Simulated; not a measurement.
# Charge state −2 of V_F-V_Mg in MgF2 (P4_2/mnm), part 2 of 2

One charge state (−2) of a complex in MgF2 (P4_2/mnm), run in a cell of 72 host atoms with 1 F and 1 Mg taken out.

Plane-wave PAW DFT, PBEsol; relaxation and single points of a defect supercell at fixed charge in a uniform background.

So far: Starting point; Geometry, PBEsol.

## 3. Levels and charges at this geometry

Level of this step: plane-wave PAW DFT, PBEsol; single point of a charged defect supercell on the structure relaxed with PBEsol; PAW set soft_1.

The relaxed structure is kept and the sampling changed to a 2×2×2 shifted mesh. This run also reports how far each state near the gap is spread, and the spin density at the nuclei.

The sampling is now a 2×2×2 shifted mesh.

qm2_M1.point/input.yaml

```yaml
crystal:
  checkpoint: "../qm2_M1.relax.run"
  host: checkpoint
total_charge: -2
basis:
  ecutwfc: 420
  xc_grid: 2
hamiltonian:
  xc: pbesol
  pseudopotentials: { kind: paw, paw: { folder: soft_1 }, xc_functional: pbe }
kpoints:
  mp_grid: { grid: [2, 2, 2], shift: [0.5, 0.5, 0.5] }
magnetization:
  spin_polarized: true
  initial_magnetization: 1
  spin_locking: { lock_magnetization: hard }
scf:
  occupations: { method: fermi_dirac, width: 0.01 }
  max_iter: 100
output:
  forces: true
  eigenvalues: true
  charged_corrections:
    epsilon: [2.03, 2.03, 2.06]
    static_epsilon: [5.73, 5.73, 4.84]
    defect_position: [0.325866, 0.674134, 0.5]
  eigenstates: { localisation: true }
  populations: true
  efg: {}
checkpoint:
  read: "../qm2_M1.relax.run"
  write: "../qm2_M1.point.run"
  compress: false
  write_wavefunctions: false
  write_every: 100000
```

Launch:

```sh
$ dft run input.yaml --threads 8 --pin off --max-ram 15073MiB --backend cpu --events-out ev --progress --plain --runs-dir out
```

Numbers of over 12 decimals in the logs are rounded to 6 here.

Log:

```text
[...]
crystal.checkpoint: the structure is that of <dir>, a `relax` run, at its step 5: its result, under pbesol at a charge of -2 e; 70 atoms read, 0 with a starting moment; crystal.structure_sha256 for this input is
[...]
Crystal: 70 atoms, lattice volume = 791.292 Å³
Basis set: ecut = 420 eV, 15483 PW (Γ), exchange–correlation on 128×128×128 points (8 copies of the dense FFT grid, shifted against one another)
Bands: 351, of which v1, the nominal top of the filled ones, is band 281 counted from 1 (280 counted from 0)
Symmetry: 1 space group operations
[...]
k-points: 4 of 8 (time reversal used)
[...]
Stability of the state it starts from, as read at its close in the collinear treatment: not read negative (Ritz values of 1 − χ₀K, real part plus size of imaginary part, from 1.0 to 1.3, by its mixing steps under no symmetry); [...]
Starting moments: Σ|m| = 1 μB on 70 of 70 sites; this step starts from the density that it was given
[...]
iter 1 solved again at ethr=4.47e-8 eV; its pass at ethr=3.10e-3 eV (dr2=2.51e-4 eV) is discarded
[...]
SCF iter   5: F=-81697.207515 eV  HF=-81697.207515 eV  |F-HF|=8.59e-10  |Δ(HF+E_count)|=   2.62e-9  Δρ=3.40e-7 (↑3.31e-7 ↓3.40e-7)  dr2=2.58e-9  dr2_m=5.04e-11  M=1.000 μB ∫|m|=1.013 μB  ethr=4.57e-12  ⟨swp⟩=4.0  Hψ=7616  notcnv=0
SCF 1 converged in 5 iterations: F = -81697.207515 eV  dr2 = 2.58e-9
[...]
SCF converged after 5 iterations
Magnetization: 1.0000 μB (281.0000 up, 280.0000 down)
Absolute magnetization: 1.0111 μB (∫|ρ↑−ρ↓|, with the PAW one-centre terms)
[...]
Per-site moments (μB) at R_I (Å): [(0.000731481, 0.815457), (5.683418525965626e-5, 0.811636), (0.000559753, 0.823479), [... 67 left out ...]
Free energy (F): -81697.207515 eV
[...]
Internal energy: -81697.207515 eV  (E = F + TS)
E sigma→0 (E₀):  -81697.207515 eV
Fermi energy:    8.319004 (↑ 8.621104, ↓ 5.711519) eV
[...]
--- Forces (eV/Å), atoms counted from 1 ---
  atom   1  Mg    -0.00001041    -0.00175194     0.00102405
  atom   2  Mg     0.00026730    -0.00022242    -0.00016304
  [... 16 atoms left out ...]
  atom  19  Mg    -0.00148711     0.00179591     0.00115717
  [... 2 atoms left out ...]
  atom  22  F      0.00017558    -0.00000345    -0.00056761
  [... 3 atoms left out ...]
  atom  26  F      0.00157470     0.00041818     0.00347503
  atom  27  F      0.00161231    -0.00144200     0.00392180
  atom  28  F      0.00263034    -0.00353301    -0.00016926
  atom  29  Mg    -0.00155921     0.00168230    -0.00181858
  [... 1 atom left out ...]
  atom  31  F      0.00106278    -0.00177838    -0.00466992
  [... 1 atom left out ...]
  atom  33  F      0.00050556    -0.00121574    -0.00400981
  [... 26 atoms left out ...]
  atom  60  Mg    -0.00108529     0.00038227     0.00146988
  [... 5 atoms left out ...]
  atom  66  Mg    -0.00045670     0.00087855    -0.00131656
  [... 4 atoms left out ...]
  max |Σ_I F_I| component: 2.69e-6 eV/Å
--- PAW observables at the nuclei: V_zz in 10²¹ V/m², potentials from the cell's mean, atoms counted from 1 ---
  [... 36 lines on atoms farther from the defect left out ...]
  atom  19  Mg V_zz =    +0.995399   η = 0.4427   by run symmetry: allowed
            electrostatic potential = -1100.456912 V   contact ρ = 7790.773631 e/Å³   contact ρ_s (e/Å³): all electrons +0.025446, valence +0.025054
  [... 4 lines on atoms farther from the defect left out ...]
  atom  22  F  V_zz =    -4.741028   η = 0.1610   by run symmetry: allowed
[...]
atom  26  F  V_zz =    +5.270430   η = 0.1367   by run symmetry: allowed
[...]
atom  27  F  V_zz =    +5.271231   η = 0.1345   by run symmetry: allowed
[...]
atom  28  F  V_zz =    +3.862494   η = 0.3758   by run symmetry: allowed
[...]
atom  29  Mg V_zz =    +0.995889   η = 0.4441   by run symmetry: allowed
[...]
atom  31  F  V_zz =    +5.273617   η = 0.1354   by run symmetry: allowed
[...]
atom  33  F  V_zz =    +5.272678   η = 0.1354   by run symmetry: allowed
[...]
atom  60  Mg V_zz =    +1.175241   η = 0.3045   by run symmetry: allowed
[...]
atom  66  Mg V_zz =    +1.174725   η = 0.3048   by run symmetry: allowed
[...]
F Makov-Payne    = n/a  (the rows are of the electrons' constant alone; dft place-levels tells what screens the charge)
[...]
--- Band table (eV; the first three rows and the last of 8) ---
[...]
[... further k-points left out ...]
--- Löwdin populations: 70 sites ---
  site symbol       q [e]    m [muB]
     0     Mg      8.3501     0.0019
     1     Mg      8.3489     0.0004
  [... 16 atoms left out ...]
    18     Mg      8.3495     0.0068
  [... 2 atoms left out ...]
    21      F      7.7847     0.0084
  [... 3 atoms left out ...]
    25      F      7.7951     0.0023
    26      F      7.7951     0.0023
    27      F      7.7857     0.0003
    28     Mg      8.3495     0.0068
  [... 1 atom left out ...]
    30      F      7.7951     0.0023
  [... 1 atom left out ...]
    32      F      7.7951     0.0023
  [... 26 atoms left out ...]
    59     Mg      8.5853     0.2799
  [... 5 atoms left out ...]
    65     Mg      8.5854     0.2800
  [... 4 atoms left out ...]
  spilling = 0.004807 (of n_electrons = 561.000000)
```

It took 77 s on 8 threads of Arm Neoverse V2, shared host; peak memory 8.8 GiB; 9.9 min of CPU time.

Under PBEsol at a 2×2×2 shifted mesh the largest force component on this structure is 0.00 eV/Å.

From eigenstates.tsv, first k-point; energies on the run's zero. The participation number counts the atoms that a state is spread over, of 70; bands count from 0.

```
spin  band  energy (eV)  occupation  participation  largest share on  share
down   274        2.285        1.00            5.9               F27   0.21
down   275        2.304        1.00            5.6               F26   0.22
down   276        2.325        1.00            5.4               F31   0.22
down   277        2.413        1.00            5.1               F28   0.37
down   278        2.447        1.00            6.0               F26   0.20
down   279        2.511        1.00            5.1               F28   0.35
down   280        8.915        0.00           20.1              Mg60   0.13
down   281        9.797        0.00           36.3              Mg60   0.09
down   282       10.535        0.00           53.9               F15   0.03
down   283       10.633        0.00           56.6                F4   0.03
down   284       11.048        0.00           46.5               F38   0.04
  up   275        2.292        1.00            5.6               F26   0.22
  up   276        2.315        1.00            5.4               F31   0.22
  up   277        2.410        1.00            5.0               F28   0.37
  up   278        2.442        1.00            6.0               F26   0.20
  up   279        2.507        1.00            5.0               F28   0.36
  up   280        7.727        1.00            6.2              Mg60   0.27
  up   281        9.509        0.00           63.6              Mg60   0.02
  up   282       10.470        0.00           50.8               F15   0.04
  up   283       10.595        0.00           56.4                F4   0.03
  up   284       10.912        0.00           47.8               F38   0.04
  up   285       11.480        0.00           48.4              Mg60   0.05
```

Under PBEsol at the first k-point of a 2×2×2 shifted mesh, the highest filled state is spin up, spread over 6 of 70 atoms, and the lowest empty one, 1.19 eV above it, is spin down, spread over 20 of 70 atoms.

Valence electrons by atom (Löwdin), nearest atoms first, with the excess over far atoms of the same element, which can also hold differences between inequivalent host sites (the log counts sites from 0):

| atom | distance from the centre (Å) | electrons | excess |
| --- | --- | --- | --- |
| F27 | 2.43 | 7.795 | 0.015 |
| F26 | 2.43 | 7.795 | 0.015 |
| F33 | 2.44 | 7.795 | 0.015 |
| F31 | 2.45 | 7.795 | 0.015 |
| Mg60 | 2.66 | 8.585 | 0.235 |
| Mg66 | 2.66 | 8.585 | 0.235 |
| F28 | 3.07 | 7.786 | 0.005 |
| Mg19 | 3.15 | 8.349 | -0.001 |

The atoms' spheres hold 0.19 of the 1 μB, none over 0.04 μB.

Isotropic hyperfine couplings from the contact spin densities (Fermi contact term with core polarisation, no dipolar part), the largest:

| atom | isotope | distance from the centre (Å) | contact spin density (e/Å³) | A (MHz) |
| --- | --- | --- | --- | --- |
| F46 | 19F | 3.60 | 1.31 | 817.4 |
| F15 | 19F | 3.41 | 0.584 | 364.4 |
| F63 | 19F | 3.41 | 0.584 | 364.4 |
| F9 | 19F | 3.40 | 0.584 | 364.3 |
| F69 | 19F | 3.41 | 0.584 | 364.2 |
| F32 | 19F | 3.27 | 0.243 | 151.2 |
| F22 | 19F | 3.26 | 0.242 | 151.1 |
| Mg66 | 25Mg | 2.66 | 2.55 | -103.3 |
| Mg60 | 25Mg | 2.66 | 2.55 | -103.3 |
| F26 | 19F | 2.43 | 0.118 | 73.6 |

From the caveats of place-levels on the PBEsol run of this state at a 2×2×2 shifted mesh, each cut to its opening words:

- charge −2 (1 μB): it parts from the run at its places by a charge that spreads by about 1.9 Å along one vector (1.6 Å or more is wide), by its potential at epsilon [2.03, 2.03, [...]
- charge −2 (1 μB): flagged: stability check not made

## 4. Results

```yaml
charge: −2
total_moment: 1.00 μB, locked in the input
energy_gained_in_the_first_finished_relaxation_of_this_state_as_set_up: 2.09 eV, from the randomly displaced start
largest_displacement_from_the_ideal_sites: 0.25 Å
atoms_nearest_to_the_centre: F 2.43, F 2.43, F 2.44, F 2.45, Mg 2.66, Mg 2.66 Å
highest_filled_state_at_the_first_k_point: spin up, spread over 6 of 70 atoms
lowest_empty_state_at_the_first_k_point: 1.19 eV above it, spin down, spread over 20 of 70 atoms
largest_contact_hyperfine_coupling: 817 MHz (19F, F46)
```

In words: At charge −2 the cell relaxes by 2.09 eV from its start (a figure that depends in part on that start) in its first finished relaxation; after the last one (PBEsol) atoms stand up to 0.25 Å from the ideal sites; at the first k-point the highest filled state is spread over 6 of 70 atoms and the lowest empty one lies 1.19 eV above it. place-levels (PBEsol) holds charge −2 at 1 μB, and puts (−1/−2) at 7.12 eV above the valence top, with a gap of 6.89 eV. The energy fell by 2.088 eV from the randomly displaced start; against the sites as typed, F31 ends farthest off, by 0.25 Å, once the mean shift is taken out. Against a neutral run at the same places, place-levels reads the difference in charge as wide (1.94 Å where it is widest against the cell, wide from 1.61 Å); the carrier so read can be that of either run. Limits: PBEsol makes the gap too small and tends to spread out bound carriers.

[Logs are printed without paths, hosts, clocks, repeated set-up lines and the standing remarks that a program may print on its own settings, such as how far it seeks lower states.]

[Hosts, paths, dates, database ids (printed as entryN), source tags and the programs' standing remarks are cut or masked in the printed files.]

[A defect's name tells the site on which it was built; relaxed atoms can leave that site.]

[For some hosts the program warned that the k-mesh of the response run may be too coarse for force constants and the static dielectric constant; such warnings are not shown here.]
